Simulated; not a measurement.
# C_O (0) in a 54-atom cell of SrO (Fm-3m), part 2 of 2

Wanted: the geometry of C_O at charge 0 in SrO (Fm-3m), and the states that it brings. We take a cell of 54 host atoms with 1 O taken out and 1 C put in.

Plane-wave PAW DFT, r2SCAN; relaxation and single points of a defect supercell.

So far. Step 2 (Geometry, r2SCAN): After 80 cycles the residual stands at 0.31, against 0.84 at cycle 41 and a least value of 0.29. The cap of 80 cycles in the input ended the loop.

## 4. Single point on the relaxed structure

Level of this step: plane-wave PAW DFT, r2SCAN; single point of a neutral defect supercell on the structure relaxed with r2SCAN; PAW set soft_1.

Defect states can disperse in a cell of this size, so the energy is taken again at a 2×2×2 shifted mesh, on the relaxed structure. This run also reports how far each state near the gap is spread.

The sampling is now a 2×2×2 shifted mesh.

File q0.point/input.yaml:

```yaml
crystal:
  checkpoint: "../q0.relax_smeared.run"
  host: checkpoint
basis:
  ecutwfc: 500
  xc_grid: 2
hamiltonian:
  xc: r2scan
  pseudopotentials: { kind: paw, paw: { folder: soft_1 } }
kpoints:
  mp_grid: { grid: [2, 2, 2], shift: [0.5, 0.5, 0.5] }
scf:
  occupations: { method: fermi_dirac, width: 0.01 }
  max_iter: 80
output:
  forces: true
  eigenvalues: true
  charged_corrections:
    epsilon: 3.86
    static_epsilon: 21.43
    defect_position: [0.666667, 0.666667, 0.333333]
  eigenstates: { localisation: true }
  populations: true
  band_densities: [{ bands: [v1, v1] }, { bands: [c1, c1] }]
  write_density: true
  write_potential: true
  volumetric_format: npy
  elf: true
checkpoint:
  read: "../q0.relax_smeared.run"
  write: "../q0.point.run"
  compress: false
  write_wavefunctions: false
  write_every: 100000
```

On the command line:

```
dft run input.yaml --threads 4 --pin off --max-ram 15073MiB --backend cpu --events-out ev --progress --plain --runs-dir out
```

Numbers of over 12 decimals in the logs are rounded to 6 here.

The program printed:

```text
[...]
crystal.checkpoint: the structure is that of <dir>, a `relax` run, at its step 7: its result, under r2scan at a charge of 0 e; 54 atoms read, 0 with a starting moment; crystal.structure_sha256 for this input is
[...]
Crystal: 54 atoms, lattice volume = 927.516 Å³
Basis set: ecut = 500 eV, 23505 PW (Γ), exchange–correlation on 160×160×160 points (8 copies of the dense FFT grid, shifted against one another)
Bands: 269, of which v1, the nominal top of the filled ones, is band 215 counted from 1 (214 counted from 0)
Symmetry: 1 space group operations
[...]
k-points: 4 of 8 (time reversal used)
[...]
SCF iter  11: F=-111106.528911 eV  HF=-111106.528911 eV  |F-HF|=1.88e-8  |Δ(HF+E_count)|=   8.03e-8  Δρ=3.61e-6  dr2=8.17e-8  dr2_τ=7.01e-9  ethr=2.33e-11  ⟨swp⟩=18.0  Hψ=9834  notcnv=0
SCF 1 converged in 11 iterations: F = -111106.528911 eV  dr2 = 8.17e-8
[...]
SCF converged after 11 iterations
Free energy (F): -111106.528911 eV
[...]
Internal energy: -111106.500627 eV  (E = F + TS)
E sigma→0 (E₀):  -111106.514769 eV
Entropy (-TS):   -0.028285 eV (-0.524 meV/atom)
Fermi energy:    8.837762 eV
[...]
--- Forces (eV/Å), atoms counted from 1 ---
  atom   1  Sr    -0.00168477    -0.00244123     0.00306702
  atom   2  O     -0.00282552     0.00033694    -0.01349830
  [... 7 atoms left out ...]
  atom  10  O      0.00028690     0.00272781    -0.00071224
  [... 3 atoms left out ...]
  atom  14  O     -0.00121054     0.00026869    -0.00311746
  [... 12 atoms left out ...]
  atom  27  Sr     0.00646322    -0.00007535    -0.00672895
  [... 3 atoms left out ...]
  atom  31  Sr     0.00934663    -0.01363964     0.00738989
  [... 1 atom left out ...]
  atom  33  Sr     0.01205374    -0.00892082    -0.00753571
  [... 9 atoms left out ...]
  atom  43  Sr    -0.01791769     0.01055948     0.01258880
  [... 1 atom left out ...]
  atom  45  Sr    -0.01215524     0.01157668    -0.00726445
  [... 2 atoms left out ...]
  atom  48  O     -0.00048800     0.00654223    -0.00014355
  atom  49  Sr    -0.00884005    -0.00823883     0.01659407
  [... 2 atoms left out ...]
  atom  52  C      0.00264919     0.00043062    -0.00538329
  [... 2 atoms left out ...]
  max |Σ_I F_I| component: 4.11e-3 eV/Å
--- Band table (eV) ---
[...]
[... further k-points left out ...]
--- Löwdin populations: 54 sites ---
  site symbol       q [e]
     0     Sr      8.3319
     1      O      7.3713
  [... 7 atoms left out ...]
     9      O      7.3720
  [... 3 atoms left out ...]
    13      O      7.3721
  [... 12 atoms left out ...]
    26     Sr      8.3384
  [... 3 atoms left out ...]
    30     Sr      8.3384
  [... 1 atom left out ...]
    32     Sr      8.3383
  [... 9 atoms left out ...]
    42     Sr      8.3383
  [... 1 atom left out ...]
    44     Sr      8.3384
  [... 2 atoms left out ...]
    47      O      7.3721
    48     Sr      8.3384
  [... 2 atoms left out ...]
    51      C      5.4232
  [... 2 atoms left out ...]
  spilling = 0.018293 (of n_electrons = 430.000000)
--- Band densities, each state counted as filled ---
  window                                       electrons  max residual (eV)  cut levels
  bands: [v1, v1]                               2.000000             5.6e-9           1
  bands: [c1, c1]                               2.000000             5.6e-9           1
```

The job ended after 98 s (4 threads of Intel Xeon Platinum 8223CL at 3.00GHz (Skylake/Cascade Lake), shared host; peak memory 5.7 GiB).

Under r2SCAN at a 2×2×2 shifted mesh the largest force component on this structure is 0.02 eV/Å.

States next to the filling edge at the first k-point, on the run's own zero (eigenstates.tsv). The participation number counts the atoms that a state is spread over, of 54; bands count from 0.

```csv
spin,band,energy (eV),occupation,participation,largest share on,share
both,210,7.338,2.00,21.7,O44,0.08
both,211,7.418,2.00,21.8,O26,0.06
both,212,7.418,2.00,21.8,O6,0.06
both,213,8.823,1.61,2.0,C52,0.70
both,214,8.850,0.46,2.0,C52,0.70
both,215,8.850,0.45,2.0,C52,0.70
both,216,11.780,0.00,49.3,Sr13,0.03
both,217,11.780,0.00,49.3,Sr33,0.03
both,218,11.831,0.00,49.4,Sr5,0.03
both,219,12.265,0.00,48.9,Sr5,0.03
both,220,12.265,0.00,48.9,Sr5,0.03
```

Löwdin populations of the atoms near the centre, and their excess over far atoms of the same element, which can also hold differences between inequivalent host sites (the log counts sites from 0):

```csv
atom,distance from the centre (Å),electrons,excess
C52,0.01,5.423,-
Sr45,2.66,8.338,0.007
Sr43,2.66,8.338,0.007
Sr49,2.66,8.338,0.007
Sr27,2.66,8.338,0.007
Sr33,2.66,8.338,0.007
Sr31,2.67,8.338,0.007
O10,3.66,7.372,-0.002
```

Electrostatic potential energy in the ac plane at fractional y = 0.667, through the centre, with atoms of O and C within 0.45 Å of it. With pseudopotentials it is smooth inside the atoms' cores, unlike the true potential.

Ten even steps from '_' (-29 eV) to '@' (12 eV), each cell a mean:
```
__..**@@@@@@@@@@@@++..__==@@@@@@@@@@@@**..__::%%@@@@@@@@@@%%--
##**%%@@@@@@@@@@@@@@%%**##@@@@@@@@@@@@@@%%****@@@@@@@@@@@@@@@@
@@@@@@@@@@@@@@@@@@@@@@@@@@@@@@@@@@@@@@@@@@@@@@@@@@@@@@@@@@@@@@
@@@@@@@@@@@@@@@@@@@@@@@@@@@@@@@@@@@@@@@@@@@@@@@@@@@@@@@@@@@@@@
@@@@@@@@@@@@@@@@@@@@@@@@@@@@@@@@@@@@@@@@@@@@@@@@@@@@@@@@@@@@@@
@@@@@@@@@@@@@@@@@@@@@@@@@@@@@@@@@@@@@@@@@@@@@@@@@@@@@@@@@@@@@@
++@@@@@@@@@@@@@@**::==%%@@@@@@@@@@@@%%----**@@@@@@@@@@@@@@++--
__--%%@@@@@@@@@@**____..##@@@@@@@@@@%%::____++@@@@@@@@@@@@==__
__..**@@@@@@@@@@@@++..__==@@@@@@@@@@@@##::__::%%@@@@@@@@@@%%--
##**%%@@@@@@@@@@@@@@%%**%%@@@@@@@@@@@@@@@@####@@@@@@@@@@@@@@@@
@@@@@@@@@@@@@@@@@@@@@@@@@@@@@@@@@@@@@@@@@@@@@@@@@@@@@@@@@@@@@@
@@@@@@@@@@@@@@@@@@@@@@@@@@@@@@@@@@@@@@@@@@@@@@@@@@@@@@@@@@@@@@
@@@@@@@@@@@@@@@@@@@@@@@@@@@@@@@@@@@@@@@@@@@@@@@@@@@@@@@@@@@@@@
@@@@@@@@@@@@@@@@@@@@@@@@@@@@@@@@@@@@@@%%@@@@@@@@@@@@@@@@@@@@@@
++%%@@@@@@@@@@@@**::==%%@@@@@@@@@@@@##--::++@@@@@@@@@@@@@@++::
__::%%@@@@@@@@@@**____::##@@@@@@@@@@##..____==@@@@@@@@@@@@==__
__..**@@@@@@@@@@@@==____==@@@@@@@@@@@@**..__..##@@@@@@@@@@%%--
##**%%@@@@@@@@@@@@@@%%**%%@@@@@@@@@@@@@@%%****%%@@@@@@@@@@@@@@
@@@@@@@@@@@@@@@@@@@@@@@@@@@@@@@@@@@@@@@@@@@@@@@@@@@@@@@@@@@@@@
@@@@@@@@@@@@@@@@@@@@@@@@@@@@@@@@@@@@@@@@@@@@@@@@@@@@@@@@@@@@@@
@@@@@@@@@@@@@@@@@@@@@@@@@@@@@@@@@@@@@@@@@@@@@@@@@@@@@@@@@@@@@@
@@@@@@@@@@@@@@@@@@@@@@@@@@@@@@@@@@@@@@@@@@@@@@@@@@@@@@@@@@@@@@
++@@@@@@@@@@@@@@##--==##@@@@@@@@@@@@%%====##@@@@@@@@@@@@@@++--
__--%%@@@@@@@@@@**____..##@@@@@@@@@@%%::____++@@@@@@@@@@@@==__
```
Columns run along a (10.9 Å; values clipped at the 3rd and 97th percentile), rows up along c (10.9 Å). Atoms in or near the plane, at fractional coordinates: O at (0.00, 0.00), O at (0.00, 0.33), O at (0.00, 0.67), O at (0.33, 0.00), O at (0.33, 0.33), O at (0.33, 0.67), O at (0.67, 0.00), C at (0.67, 0.33), O at (0.67, 0.67).

ELF in the ac plane at fractional y = 0.667, through the centre, with atoms of O and C within 0.45 Å of it. It is the smooth field of the valence electrons, not physical close to the nuclei.

Ten even steps from '0' (0.03) to '9' (0.82), each cell a mean:
```
7897200379789830016987995100489
9997200027999840001589996100048
5665100001456520000035663100002
0010000000000000000000110000000
0000001232100000023320000001222
6200003688741000158885100004788
9840003899996100169999730005899
6984002798589610059956973003897
7997200389889830016987995100589
9997200027999840001589995100048
4664100001356520000024653000001
0000000000000000000000000000000
0000001222100000245541000001222
6300003688740000379997400004788
9841003899996100489989951004899
5995002798589510279724995103897
7897200389789830048964898300489
9997200027999840003799998300037
4664100001456520000257886300001
0010000000001000000001222100000
0000000222100000012210000001222
6200002688741000157875100003788
9840003899996100169999720004899
6984002798589610159967972003897
```
Columns run along a (10.9 Å), rows up along c (10.9 Å). Atoms in or near the plane, at fractional coordinates: O at (0.00, 0.00), O at (0.00, 0.33), O at (0.00, 0.67), O at (0.33, 0.00), O at (0.33, 0.33), O at (0.33, 0.67), O at (0.67, 0.00), C at (0.67, 0.33), O at (0.67, 0.67).

Valence density in the ac plane at fractional y = 0.667, through the centre, with atoms of O and C within 0.45 Å of it. It is the smooth field of the valence electrons, not physical close to the nuclei.

Ten steps, logarithmic in the rise over the least value, from '_' (0.1 e/Å³) to '@' (7.0 e/Å³), each cell a mean:
```
@@%%**--..____..==##@@@@##==..____..--**%%@@%%++::______::++%%
****++--..______..--++**++==::______..--++****==::..______::==
::----::..________..::----::..__________..::--::..__________..
____..________________________________________..______________
______________......______________........______________......
--..________..--====--::________..::======--..________::--====
##==::______::==**%%##++--..____..--++##%%**==..______::==##%%
@@%%++::____..--**@@@@%%**::______::++%%@@@@##==..____..==##@@
@@%%**--..____..==##@@@@##==..____..--**%%@@%%++::______::++%%
****++--..______..--++**++--::______..::==****==::..______::==
::--::::..__________..::::::..__________..::::::..__________..
______________________________________________________________
______________......______________..::....______________......
--..________..--====--::________..::--==--::..________..--====
##++::______::==**%%##++--..____..--++****++--::______::==**%%
@@%%++::____..--**@@@@%%++::____..::==******++--::____..==##@@
@@%%**--..____::==##@@@@##==..____..--++******==::..____::++##
****++--..______..--++**++--::______..--==++++==--..______::==
::----::..________..::::--::..________..::::--::::..________..
____________________________________________......____________
______________......______________......________________......
--..________..--====--::________..::--==--::..________..--====
##++::______..==**####++--..____..--++####**--..______::==**##
@@%%++::____..--**@@@@%%**::______::++%%@@@@**--..____..==##@@
```
Columns run along a (10.9 Å), rows up along c (10.9 Å). Atoms in or near the plane, at fractional coordinates: O at (0.00, 0.00), O at (0.00, 0.33), O at (0.00, 0.67), O at (0.33, 0.00), O at (0.33, 0.33), O at (0.33, 0.67), O at (0.67, 0.00), C at (0.67, 0.33), O at (0.67, 0.67).

From the caveats of place-levels on the r2SCAN run of this state at a 2×2×2 shifted mesh, each cut to its opening words:

- charge 0: its alignment with the host at atomic sites is doubtful: the cell is too small to show whether the defect's potential has decayed: take a larger one

## 5. What came out

| Item | Value |
| --- | --- |
| charge | 0 |
| total moment | none, the run has no spin polarisation |
| energy over the lowest state of this charge, uncorrected | 1.25 eV |
| energy gained in the first finished relaxation of this state as set up | 0.72 eV, from the randomly displaced start |
| largest displacement from the ideal sites | 0.08 Å |
| neighbours of C52 | Sr 2.66, Sr 2.66, Sr 2.66, Sr 2.66, Sr 2.66, Sr 2.66 Å |
| move of C52 off its site | 0.00 Å |
| states at the filling edge | filled in part |

At charge 0 the cell relaxes by 0.72 eV from its start (a figure that depends in part on that start) in its first finished relaxation; after the last one (r2SCAN) atoms stand up to 0.08 Å from the ideal sites. place-levels (r2SCAN) holds charge 0 at 2 μB (lowest) and 0 μB (1.25 eV over the lowest), and puts (+1/0) at 1.64 eV and (0/−1) at 2.62 eV above the valence top, with a gap of 3.80 eV. Another run of this charge, with another spin or start, lies 1.25 eV lower under r2SCAN at a 2×2×2 shifted mesh, so this is not the ground state. The energy fell by 0.717 eV from the randomly displaced start; against the sites as typed, Sr31 ends farthest off, by 0.08 Å, once the mean shift is taken out. Under r2SCAN at a 2×2×2 shifted mesh, some levels at the filling edge are filled in part, under a smearing of 0.01 eV. Fixed occupations did not converge here, and a width of 0.01 eV did. What this leaves open: r2SCAN makes the gap too small and tends to spread out bound carriers.

[Logs are printed without paths, hosts, clocks, repeated set-up lines and the standing remarks that a program may print on its own settings, such as how far it seeks lower states.]

[Hosts, paths, dates, database ids (printed as entryN), source tags and the programs' standing remarks are cut or masked in the printed files.]

[A defect's name tells the site on which it was built; relaxed atoms can leave that site.]

[For some hosts the program warned that the k-mesh of the response run may be too coarse for force constants and the static dielectric constant; such warnings are not shown here.]
